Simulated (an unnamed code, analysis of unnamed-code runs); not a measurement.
# Migration in LaScO3 (Pnma): V_O hop (2.9 Å), charge +2, part 2 of 4

How high is the barrier when O changes place in LaScO3 (Pnma)? The case: V_O hop (2.9 Å), charge +2, in a cell of 40 host atoms with 1 O taken out.

unnamed code; plane-wave PAW DFT, PBE; nudged elastic band between two relaxed defect structures at fixed charge in a uniform background.

So far: Set-up; Relaxation of the start point, charge +2.

## Step 3: Relaxation of the end point, charge +2

Level of this step: plane-wave PAW DFT, PBE; relaxation of all atoms of a defect supercell at fixed charge in a uniform background (unnamed code).

The end point is relaxed in the same cell and settings, so that the two energies compare.

qp2.end/input.yaml reads:

```yaml
crystal:
  lattice:
    - [0.0, 8.14383348, 5.69789441]
    - [5.83496955, 0.0, 5.69789441]
    - [5.83496955, 8.14383348, 0.0]
  atoms:
    - { symbol: La, position: [0.15377151, 0.85806603, 0.09622849] }
    - { symbol: La, position: [0.65377151, 0.35806603, 0.59622849] }
[... 2 atom lines left out ...]
    - { symbol: La, position: [0.14193397, 0.34622849, 0.10806603] }
[... 5 atom lines left out ...]
    - { symbol: Sc, position: [0.25, 0.25, 0.75] }
[... 2 atom lines left out ...]
    - { symbol: Sc, position: [0.5, 0.0, 0.0] }
    - { symbol: Sc, position: [0.0, 0.0, 0.5] }
[... 4 atom lines left out ...]
    - { symbol: O, position: [0.59194801, 0.80693376, 0.15805199] }
[... 5 atom lines left out ...]
    - { symbol: O, position: [0.02702004, 0.17650896, 0.02682359] }
[... 2 atom lines left out ...]
    - { symbol: O, position: [0.77682359, 0.01964742, 0.77702004] }
[... 1 atom line left out ...]
    - { symbol: O, position: [0.51964742, 0.77682359, 0.92650896] }
    - { symbol: O, position: [0.32349104, 0.97297996, 0.73035258] }
[... 3 atom lines left out ...]
    - { symbol: O, position: [0.408373, 1.192147, -0.158373] }
[... 1 atom line left out ...]
    - { symbol: O, position: [0.48035258, 0.22317641, 0.07349104] }
    - { symbol: O, position: [0.98035258, 0.72317641, 0.57349104] }
total_charge: 2
basis:
  ecutwfc: 420
  xc_grid: 2
hamiltonian:
  xc: pbe
kpoints:
  mp_grid: { grid: [1, 1, 1], shift: [0.25, 0.25, 0.25] }
scf:
  occupations: { method: fixed }
  max_iter: 80
output:
  forces: true
relax:
  f_tol: 0.015
  max_steps: 70
  random_displacement: { amplitude: 0.03, seed: 1193 }
```

Started as:

```sh
$ dft run input.yaml --threads 4 --pin off --max-ram 7536MiB --backend cpu --events-out ev --progress --plain --runs-dir out
```

Numbers of over 12 decimals in the logs are rounded to 6 here.

The program printed:

```text
[...]
Crystal: 39 atoms, lattice volume = 541.517 Å³
Basis set: ecut = 420 eV, 10651 PW (Γ), exchange–correlation on 144×120×144 points (8 copies of the dense FFT grid, shifted against one another)
Bands: 195, of which v1, the nominal top of the filled ones, is band 156 counted from 1 (155 counted from 0)
Symmetry: 1 space group operations
k-points: 1
[...]
SCF iter   1: F=—  HF=-80240.284335 eV  |F-HF|=—  |Δ(HF+E_count)|=         —  Δρ=1.98e-2  dr2=6.35e0  ethr=1.77e-3  ⟨swp⟩=4.0  Hψ=675  notcnv=0  defer=36
[...]
SCF iter  10: F=-80238.413771 eV  HF=-80238.413771 eV  |F-HF|=1.94e-7  |Δ(HF+E_count)|=   4.20e-7  Δρ=9.89e-6  dr2=4.64e-7  ethr=1.80e-9  ⟨swp⟩=4.0  Hψ=538  notcnv=0
SCF 1 converged in 10 iterations: F = -80238.413771 eV  dr2 = 4.64e-7
[...]
- { symbol: Sc, position: [0.751809, 0.243856, 0.256869] }
    - { symbol: Sc, position: [0.250210, 0.245807, 0.755220] }
    - { symbol: Sc, position: [0.743492, 0.753888, 0.248121] }
    - { symbol: Sc, position: [0.001638, 0.500272, 0.496984] }
    - { symbol: Sc, position: [0.521888, 0.003207, -0.017006] }
    - { symbol: Sc, position: [-0.018132, 0.000666, 0.526688] }
    - { symbol: Sc, position: [0.497411, 0.501931, 0.001274] }
    - { symbol: O, position: [0.312761, 0.599699, 0.931918] }
    - { symbol: O, position: [0.818928, 0.088479, 0.439410] }
    - { symbol: O, position: [0.092254, 0.315997, 0.659362] }
    - { symbol: O, position: [0.586120, 0.809681, 0.157988] }
    - { symbol: O, position: [0.911908, 0.681213, 0.335733] }
    - { symbol: O, position: [0.205694, 0.905218, 0.535594] }
    - { symbol: O, position: [0.684908, 0.404682, 0.065559] }
    - { symbol: O, position: [0.174942, 0.526241, 0.774774] }
[...]
- { symbol: O, position: [0.390155, 1.187074, -0.133543] }
    - { symbol: O, position: [0.722154, 0.485548, 0.722324] }
    - { symbol: O, position: [0.467612, 0.223470, 0.078003] }
    - { symbol: O, position: [0.989275, 0.728544, 0.561379] }
[key lines of the parts left out:]
SCF converged after 6 iterations
Free energy (F): -80240.125182 eV
Fermi energy:    9.559665 eV
```

Wall time 29 s (4 threads of Arm Neoverse V1, shared host); peak memory 1 GiB.

Step by step:

```
step  energy less that of the first step (eV)  largest force component (eV/Å)
   1                                   0.0000                          2.7443
   2                                  -1.3117                          0.9592
   3                                  -1.6006                          0.3402
   4                                  -1.7041                          0.1118
   5                                  -1.7107                          0.0344
   6                                  -1.7114                          0.0071
```

The atoms that moved most (Å, from the sites as typed, ahead of the random displacement):

```
atom      dx      dy      dz  length
 La1  -0.109  -0.162  -0.072   0.208
 La5   0.140  -0.076   0.128   0.204
Sc15   0.159   0.070  -0.099   0.200
 O36   0.114   0.054  -0.132   0.183
Sc14  -0.081   0.040   0.143   0.170
 O22  -0.142  -0.071   0.056   0.168
 O34   0.049   0.140   0.025   0.150
 O31   0.125  -0.043  -0.058   0.145
```

Neighbours of O36 at the end:

```
atom  distance (Å)
Sc14         2.081
Sc11         2.120
 La5         2.511
 La2         2.521
 O38         2.838
 O26         2.908
 O31         2.946
 O24         2.972
```

Numbers from this step:

* free energy: -80240.1252 eV
* largest move from the ideal geometry of this structure, a common shift of the far atoms taken out: 0.2173 Å

The relaxation gained 1.711 eV and ended with a largest force component of 0.0071 eV/Å. The end lies 0.125 eV above the start.

[end of part 2 of 4]

[Logs are printed without paths, hosts, clocks, repeated set-up lines and the standing remarks that a program may print on its own settings, such as how far it seeks lower states.]

[Hosts, paths, dates, database ids (printed as entryN), source tags and the programs' standing remarks are cut or masked in the printed files.]
